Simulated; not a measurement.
**SiNi3: parallel and opposed starts**

A self-consistent run ends on one state, which hangs on the start. Several orders of SiNi3 are therefore started and their energies compared.

Program: an electronic-structure code. Level of theory: PBEsol; plane-wave spin-polarised DFT, collinear, default PAW files, self-consistent single point. Results are calculated unless marked as measured.

The database entry behind the starting cell differs from later determinations by our own check (an axis about 0.9 % long against later determinations), so it need not match the best structure at ambient conditions.

### Step 1. The structure

The structure is cubic, space group Pm-3m (No. 221). Conventional cell: a = 3.542 Å, b = 3.542 Å, c = 3.542 Å, α = 90.00°, β = 90.00°, γ = 90.00°. Si has 12 Ni at 2.50 Å nearest. Nearest to Ni lie 4 Si at 2.50 Å and 8 Ni at 2.50 Å. Farther neighbours are not listed.

### Step 2. Start 1: ferro +++

The first start has every moment pointing the same way.

input.yaml

```yaml
crystal:
  lattice:
    - [3.542, 0.0, 0.0]
    - [0.0, 3.542, 0.0]
    - [0.0, 0.0, 3.542]
  atoms:
    - { symbol: Si, position: [0.0, 0.0, 0.0] }
    - { symbol: Ni, position: [0.0, 0.5, 0.5], spin: 1.0 }
    - { symbol: Ni, position: [0.5, 0.0, 0.5], spin: 1.0 }
    - { symbol: Ni, position: [0.5, 0.5, 0.0], spin: 1.0 }
magnetization:
  spin_polarized: true
kpoints:
  mp_grid: { grid: [12, 12, 12] }
hamiltonian:
  xc: pbesol
scf:
  occupations: { method: fermi_dirac, width: 0.1 }
  lower_state_search: "off"
checkpoint:
  write: ground.run
  compress: false
  write_wavefunctions: false
  write_every: 100000
```

Command:

```console
dft run input.yaml --threads 2 --pin off --max-ram 5120MiB --backend cpu --events-out ev --progress --plain --runs-dir out
```

Numbers of over 12 decimals in the logs are rounded to 6 here.

The log of the run:

```text
Engine: dft, aarch64-unknown-linux-gnu
Pseudopotentials: kind: paw
Pseudopotential: Si, paw, valence charge 4, recommended cutoff 420 eV (normal), Si.paw
Pseudopotential: Ni, paw, valence charge 18, recommended cutoff 420 eV (normal), Ni.paw
Functional definition: PBEsol
  exchange = pbesol_x
  correlation = pbesol_c
Crystal: 4 atoms, lattice volume = 44.437 Å³
Basis set: ecut = 420 eV, 895 PW (Γ)
Bands: 37, of which v1, the nominal top of the filled ones, is band 29 counted from 1 (28 counted from 0)
Symmetry: 48 space group operations
Space group: Pm-3m (ITA 221), of the structure as read, at distance tolerance 3.5e-5 Å
Magnetic group: BNS 221.92 (UNI 1594), of the structure as read, at distance tolerance 3.5e-5 Å
k-points: 84 of 1728
Non-local potential: Si, projectors of the file, l = 0: 2, l = 1: 2, l = 2: 2
Non-local potential: Ni, projectors of the file, l = 0: 3, l = 1: 2, l = 2: 3, l = 3: 1
PAW form: soft (Blöchl's): semilocal exchange-correlation on the pseudo side does not see the compensation charge
PAW frozen core: Si, regenerated for the run's functional, and the local potential with it (the file was generated under x = pbe(κ = 0.804, μ = 0.219515), c = pbe(β = 0.066725))
PAW frozen core: Ni, regenerated for the run's functional, and the local potential with it (the file was generated under x = pbe(κ = 0.804, μ = 0.219515), c = pbe(β = 0.066725))
PAW one-centre angular grid: Si, 110 points (default); XC on 64 Gauss nodes
PAW one-centre angular grid: Ni, 590 points (default); XC on 64 Gauss nodes
Initial density: superposition of atomic densities (chi_scale 0.1, normalization cell)
Starting moments: Σ|m| = 3 μB on 3 of 4 sites
Initial wavefunctions: pseudopotential atomic-orbital guess
Functional: x = pbesol(κ = 0.804, μ = 0.123457), c = pbesol(β = 0.046)
SCF iter   1: F=—  HF=-18038.468884 eV  |F-HF|=—  |Δ(HF+E_count)|=         —  Δρ=1.06e-1 (↑5.20e-2 ↓1.06e-1)  dr2=2.28e0  dr2_m=2.36e0  M=0.706 μB ∫|m|=1.071 μB  β_m=0.30  ethr=3.10e-3  ⟨swp⟩=5.2  Hψ=21265  notcnv=0
preconditioner: auto → Kerker (q_TF=auto, 2.852 Å⁻¹)  [metal: Δε(μ)=0.003 eV  Ē_g=8.964 eV  σ=0.100 eV  W_gap=0.01  n_scr=18 (ndim 8)  ℏωp=32.5 eV  f_vac=0.000  D(μ)=2.99/eV (n_scr^D=26)]
spin=Collinear: Kerker preconditioning applied to the charge; magnetization (m = ρ↑ − ρ↓) channel mixes plain (no charge-response kernel on spin).
SCF iter   2: F=—  HF=-18038.427997 eV  |F-HF|=—  |Δ(HF+E_count)|=   4.09e-2  Δρ=6.32e-2 (↑5.64e-2 ↓6.32e-2)  dr2=6.62e-1  dr2_m=1.37e0  M=0.621 μB ∫|m|=0.972 μB  β_m=0.30  ethr=3.10e-3  ⟨swp⟩=2.0  Hψ=8486  notcnv=0  defer=250
SCF iter   3: F=—  HF=-18038.390433 eV  |F-HF|=—  |Δ(HF+E_count)|=   3.76e-2  Δρ=5.32e-2 (↑4.29e-2 ↓5.32e-2)  dr2=3.90e-1  dr2_m=9.03e-1  M=0.500 μB ∫|m|=0.832 μB  β_m=0.30  ethr=1.14e-3  ⟨swp⟩=2.0  Hψ=6887  notcnv=0  defer=250
SCF iter   4: F=—  HF=-18038.312450 eV  |F-HF|=—  |Δ(HF+E_count)|=   7.80e-2  Δρ=4.13e-2 (↑4.13e-2 ↓2.94e-2)  dr2=4.58e-2  dr2_m=5.05e-1  M=0.481 μB ∫|m|=0.773 μB  β_m=0.30  ethr=6.73e-4  ⟨swp⟩=3.0  Hψ=10977  notcnv=0  defer=248
SCF iter   5: F=—  HF=-18038.352676 eV  |F-HF|=—  |Δ(HF+E_count)|=   4.02e-2  Δρ=3.19e-2 (↑3.19e-2 ↓2.69e-2)  dr2=8.32e-3  dr2_m=3.50e-1  M=0.397 μB ∫|m|=0.668 μB  β_m=0.30  ethr=7.89e-5  ⟨swp⟩=2.5  Hψ=8954  notcnv=0  defer=229
SCF iter   6: F=—  HF=-18038.376792 eV  |F-HF|=—  |Δ(HF+E_count)|=   2.41e-2  Δρ=2.48e-2 (↑2.48e-2 ↓2.31e-2)  dr2=1.92e-3  dr2_m=2.33e-1  M=0.343 μB ∫|m|=0.589 μB  β_m=0.30  ethr=1.43e-5  ⟨swp⟩=2.0  Hψ=10268  notcnv=0  defer=229
SCF iter   7: F=—  HF=-18038.390578 eV  |F-HF|=—  |Δ(HF+E_count)|=   1.38e-2  Δρ=2.00e-2 (↑1.98e-2 ↓2.00e-2)  dr2=1.86e-4  dr2_m=1.61e-1  M=0.294 μB ∫|m|=0.515 μB  β_m=0.30  ethr=3.31e-6  ⟨swp⟩=2.0  Hψ=8505  notcnv=0  defer=229
SCF iter   8: F=—  HF=-18038.400361 eV  |F-HF|=—  |Δ(HF+E_count)|=   9.78e-3  Δρ=1.70e-2 (↑1.60e-2 ↓1.70e-2)  dr2=2.47e-4  dr2_m=1.11e-1  M=0.255 μB ∫|m|=0.453 μB  β_m=0.30  ethr=3.20e-7  ⟨swp⟩=2.0  Hψ=11060  notcnv=0  defer=229
SCF iter   9: F=—  HF=-18038.407122 eV  |F-HF|=—  |Δ(HF+E_count)|=   6.76e-3  Δρ=1.44e-2 (↑1.32e-2 ↓1.44e-2)  dr2=5.01e-4  dr2_m=7.75e-2  M=0.223 μB ∫|m|=0.399 μB  β_m=0.30  ethr=3.20e-7  ⟨swp⟩=2.1  Hψ=10147  notcnv=0  defer=229
Mixer restart at iter 9: flushing history
spin-set hold released at iteration 9 (site moments contracting): the magnetisation degrees of freedom join the quasi-Newton model from the next iteration; the mixer history was flushed
[...]
SCF iter  11: F=—  HF=-18038.421952 eV  |F-HF|=—  |Δ(HF+E_count)|=   1.02e-2  Δρ=5.71e-3 (↑3.92e-3 ↓5.71e-3)  dr2=9.12e-4  dr2_m=9.44e-3  M=0.098 μB ∫|m|=0.179 μB  β_m=0.55  ethr=3.00e-7  ⟨swp⟩=2.7  Hψ=11746  notcnv=0  defer=229
SCF iter  12: F=—  HF=-18038.424421 eV  |F-HF|=—  |Δ(HF+E_count)|=   2.47e-3  Δρ=1.77e-3 (↑1.77e-3 ↓5.34e-4)  dr2=7.33e-4  dr2_m=4.07e-4  M=0.030 μB ∫|m|=0.059 μB  β_m=0.67  ethr=3.00e-7  ⟨swp⟩=2.5  Hψ=10563  notcnv=0  defer=229
SCF iter  13: F=—  HF=-18038.424628 eV  |F-HF|=—  |Δ(HF+E_count)|=   2.06e-4  Δρ=7.88e-4 (↑7.88e-4 ↓3.82e-4)  dr2=6.48e-5  dr2_m=1.34e-4  M=0.017 μB ∫|m|=0.033 μB  β_m=0.84  ethr=3.00e-7  ⟨swp⟩=2.4  Hψ=10005  notcnv=0  defer=228
SCF iter  14: F=—  HF=-18038.424746 eV  |F-HF|=—  |Δ(HF+E_count)|=   1.19e-4  Δρ=1.09e-4 (↑1.09e-4 ↓2.45e-5)  dr2=3.41e-6  dr2_m=9.16e-7  M=-0.001 μB ∫|m|=0.002 μB  β_m=0.92  ethr=1.12e-7  ⟨swp⟩=2.0  Hψ=9137  notcnv=0  defer=228
SCF iter  15: F=—  HF=-18038.424749 eV  |F-HF|=—  |Δ(HF+E_count)|=   2.26e-6  Δρ=8.08e-5 (↑7.10e-5 ↓8.08e-5)  dr2=6.10e-6  dr2_m=2.72e-8  M=0.000 μB ∫|m|=0.000 μB  β_m=0.96  ethr=5.88e-9  ⟨swp⟩=1.6  Hψ=7454  notcnv=0  defer=227
iter 16 did not close the SCF: its close was put off for a magnetic moment that had not settled (scf_convergence_deferred on its scf_iter line)
SCF iter  16: F=-18038.424748 eV  HF=-18038.424748 eV  |F-HF|=6.07e-9  |Δ(HF+E_count)|=   8.88e-7  Δρ=8.02e-6 (↑2.51e-6 ↓8.02e-6)  dr2=1.35e-8  dr2_m=7.54e-9  M=-0.000 μB ∫|m|=0.000 μB  β_m=0.91  ethr=1.72e-10  ⟨swp⟩=2.0  Hψ=19000  notcnv=0
iter 17 did not close the SCF: its close was put off for a magnetic moment that had not settled (scf_convergence_deferred on its scf_iter line)
SCF iter  17: F=-18038.424748 eV  HF=-18038.424748 eV  |F-HF|=1.32e-9  |Δ(HF+E_count)|=   9.84e-9  Δρ=2.28e-6 (↑6.05e-7 ↓2.28e-6)  dr2=2.20e-9  dr2_m=3.45e-10  M=-0.000 μB ∫|m|=0.000 μB  β_m=0.94  ethr=2.32e-11  ⟨swp⟩=1.4  Hψ=16943  notcnv=0
SCF iter  18: F=-18038.424748 eV  HF=-18038.424748 eV  |F-HF|=7.28e-11  |Δ(HF+E_count)|=  7.28e-12  Δρ=3.84e-7 (↑1.49e-7 ↓3.84e-7)  dr2=9.67e-11  dr2_m=1.06e-11  M=-0.000 μB ∫|m|=0.000 μB  ethr=3.80e-12  ⟨swp⟩=1.2  Hψ=13979  notcnv=0
WARN: the starting moments were not kept: the SCF closed with an absolute magnetisation of 6.7e-6 μB, where they sum to 3 μB in size (3 sites). That is at most 0.1 of that sum. Measured as dr2_m measures the in/out step, that magnetisation stands 2.3e-11 eV from none, at or under the dr2_threshold of 1.0e-7 eV: it is no larger than a step whose dr2_m would equal this threshold. The system may hold no moment; this SCF [...]
SCF 1 converged in 18 iterations: F = -18038.424748 eV  dr2 = 9.67e-11
  greatest PAW one-centre occupation: 1.001 electrons in one spin orbital (limit 2), on the Ni atom at site 2 (counted from 0), in its partial waves of l = 1
SCF converged after 18 iterations
Magnetization: -0.0000 μB (29.0000 up, 29.0000 down)
Absolute magnetization: 0.0000 μB (∫|ρ↑−ρ↓|, with the PAW one-centre terms)
Spin contamination: 0.0000 ħ² per cell (⟨S²⟩ above its minimum at these occupations)
Per-site moments (μB) at R_I (Å): [(8.751528888320499e-7, 1.033136), (-1.566347497683086e-6, 1.033136), (-1.5663474968136294e-6, 1.033136), (-1.5663474974710744e-6, 1.033136)]
Free energy (F): -18038.424748 eV
Harris-Foulkes:  -18038.424748 eV  (|F-HF|=7.28e-11)
Internal energy: -18038.354985 eV  (E = F + TS)
E sigma→0 (E₀):  -18038.389867 eV
Entropy (-TS):   -0.069762 eV (-17.441 meV/atom)
Fermi energy:    16.757269 eV
--- Per-component energies (eV) ---
  E_band       = -882.235222
  E_kinetic    = 893.770436
  E_local      = -11764.403644  (includes V_loc(G=0)·N_el)
  E_nonlocal   = 1935.243148
  E_hartree    = 5004.291030
  E_xc         = -310.308789
  E_vxc        = -377.791896  (∫ρ·V_xc dr)
  E_paw        = -5286.005083  (= ΣΔE_a)
  E_vpaw       = -1577.637552  (= ΣTr[D̂ρ^β])
  E_aug_tail   = 0.001244  (compensation charges beyond the density's cutoff)
  E_ewald      = -8511.566755
  E_core_change = 0.623427  (= ΣΔE_core)
  E_smearing   = -0.069762  (= −TS)
  E_closure    = -0.000000  (closes the sum)
  Σ components = -18038.424748   (vs F -18038.424748, Δ=0.00e0)
```

Wall time 12 s (2 threads of Arm Neoverse V1, shared host); peak memory 0.44 GiB.

The column dr2 measures how far the density is from self-consistency, as an energy; F and HF (Harris–Foulkes) agree once it is small.

The site moment vanishes on all atoms.

The run ends non-magnetic by the rule used here (no moment over 0.15 μB; the largest is 0.000).

### Step 3. Run 2 (antiferro q=(0,0,1/2) +−−++−)

Wavevectors q are in fractions of the reciprocal vectors of the first cell as typed.

Now an order with opposed moments, at the same cutoff and smearing.

The cell is doubled to 8 atoms to hold this order.

input.yaml, the sections that differ from step 2:

```yaml
crystal:
  lattice:
    - [3.542, 0.0, 0.0]
    - [0.0, 3.542, 0.0]
    - [0.0, 0.0, 7.084]
  atoms:
    - { symbol: Si, position: [0.0, 0.0, 0.0] }
    - { symbol: Si, position: [0.0, 0.0, 0.5] }
    - { symbol: Ni, position: [0.0, 0.5, 0.25], spin: 1.0 }
    - { symbol: Ni, position: [0.0, 0.5, 0.75], spin: -1.0 }
    - { symbol: Ni, position: [0.5, 0.0, 0.25], spin: -1.0 }
    - { symbol: Ni, position: [0.5, 0.0, 0.75], spin: 1.0 }
    - { symbol: Ni, position: [0.5, 0.5, 0.0], spin: 1.0 }
    - { symbol: Ni, position: [0.5, 0.5, 0.5], spin: -1.0 }
kpoints:
  mp_grid: { grid: [12, 12, 6] }
output:
  write_density: true
  write_potential: true
  elf: true
  volumetric_format: npy
# magnetization, hamiltonian, scf, checkpoint: as in step 2
```

The log of the run:

```text
[...]
Crystal: 8 atoms, lattice volume = 88.874 Å³
Basis set: ecut = 420 eV, 1747 PW (Γ)
Bands: 74, of which v1, the nominal top of the filled ones, is band 58 counted from 1 (57 counted from 0)
Symmetry: 8 space group operations
[...]
k-points: 112 of 864 (time reversal used)
[...]
Starting moments: Σ|m| = 6 μB on 6 of 8 sites
Starting magnetic order: antiferromagnet; a translation exchanges its spin sublattices: spin-degenerate at every k-point
[...]
SCF iter   1: F=—  HF=-36077.034750 eV  |F-HF|=—  |Δ(HF+E_count)|=         —  Δρ=8.26e-2 (↑8.26e-2 ↓8.26e-2)  dr2=4.87e0  dr2_m=4.57e0  M=0.000 μB ∫|m|=1.945 μB  β_m=0.30  ethr=3.10e-3  ⟨swp⟩=4.9  Hψ=27050  notcnv=0  defer=50
[...]
SCF iter  19: F=-36076.849496 eV  HF=-36076.849496 eV  |F-HF|=1.89e-10  |Δ(HF+E_count)|=  9.46e-11  Δρ=3.55e-7 (↑3.55e-7 ↓3.55e-7)  dr2=2.42e-10  dr2_m=2.62e-11  M=0.000 μB ∫|m|=0.000 μB  ethr=1.12e-11  ⟨swp⟩=1.1  Hψ=17497  notcnv=0
[...]
SCF 1 converged in 19 iterations: F = -36076.849496 eV  dr2 = 2.42e-10
[...]
SCF converged after 19 iterations
Magnetization: 0.0000 μB (58.0000 up, 58.0000 down)
Absolute magnetization: 0.0000 μB (∫|ρ↑−ρ↓|, with the PAW one-centre terms)
[...]
Per-site moments (μB) at R_I (Å): [(7.504605909341935e-9, 1.033136), (-7.5046059093419e-9, 1.033136), (-8.886904821033667e-7, 1.033136), (8.886904821033667e-7, 1.033136), (8.88690482103367e-7, 1.033136), (-8.88690482103367e-7, 1.033136), (-4.134921699486991e-7, 1.033136), (4.13492169948699e-7, 1.033136)]
Free energy (F): -36076.849496 eV
[...]
Internal energy: -36076.709971 eV  (E = F + TS)
E sigma→0 (E₀):  -36076.779733 eV
Entropy (-TS):   -0.139524 eV (-17.441 meV/atom)
Fermi energy:    16.757266 eV
[...]
--- Band table (eV; the first three rows and the last of 224) ---
  k-point 0 ↑: bands = [... 54 lower, 16.1782, 16.4268, 16.7251, 16.7251, 16.7251, 16.7264, 20.1950, 20.1950, ... 12 higher]
  k-point 1 ↑: bands = [... 54 lower, 16.1762, 16.3942, 16.7252, 16.7263, 16.8737, 16.8737, 19.6835, 19.6835, ... 12 higher]
  k-point 2 ↑: bands = [... 54 lower, 16.1733, 16.3007, 16.7254, 16.7261, 17.3427, 17.3427, 18.8422, 18.8422, ... 12 higher]
  k-point 111 ↓: bands = [... 54 lower, 15.6634, 15.6634, 16.2289, 16.2289, 16.9150, 16.9150, 16.9150, 16.9150, ... 12 higher]
```

Elapsed: 80 s, on 2 threads; peak memory 0.94 GiB; 2.6 min of CPU time.

The site moment vanishes on all atoms.

The run ends non-magnetic by the rule used here (no moment over 0.15 μB; the largest is 0.000).

### Step 4. Outcome

```
lowest state found        : non-magnetic
starts that kept a moment : 0 of 2
```

None of the 2 starts keeps a moment, so these runs find no magnetism at this level; orders in larger cells may still exist. The runs' energies spread over under 0.001 meV an atom.

**Limits.** Only free energies at a smearing of 0.1 eV are compared; with states at the Fermi level the differences shift at zero width. Only 1 distinct end states were reached, which is no proof of the ground state: further patterns and wavevectors are not in the ranking. The cell is a database entry; whether it is the phase that this substance takes at low temperature was not checked, so the results belong to this structure alone. The program's own search for lower states was off in the run that this rests on.

[Logs and program files are shortened in this print: banners, set-up blocks, solver, clock and traceback lines can be left out without a mark of their own.]

[Logs are printed without paths, hosts, clocks, repeated set-up lines and the standing remarks that a program may print on its own settings, such as how far it seeks lower states.]

[Hosts, paths, dates, database ids (printed as entryN), source tags and the programs' standing remarks are cut or masked in the printed files.]

[Where a cell is said to come from a database of computed structures, the database is the Materials Project.]
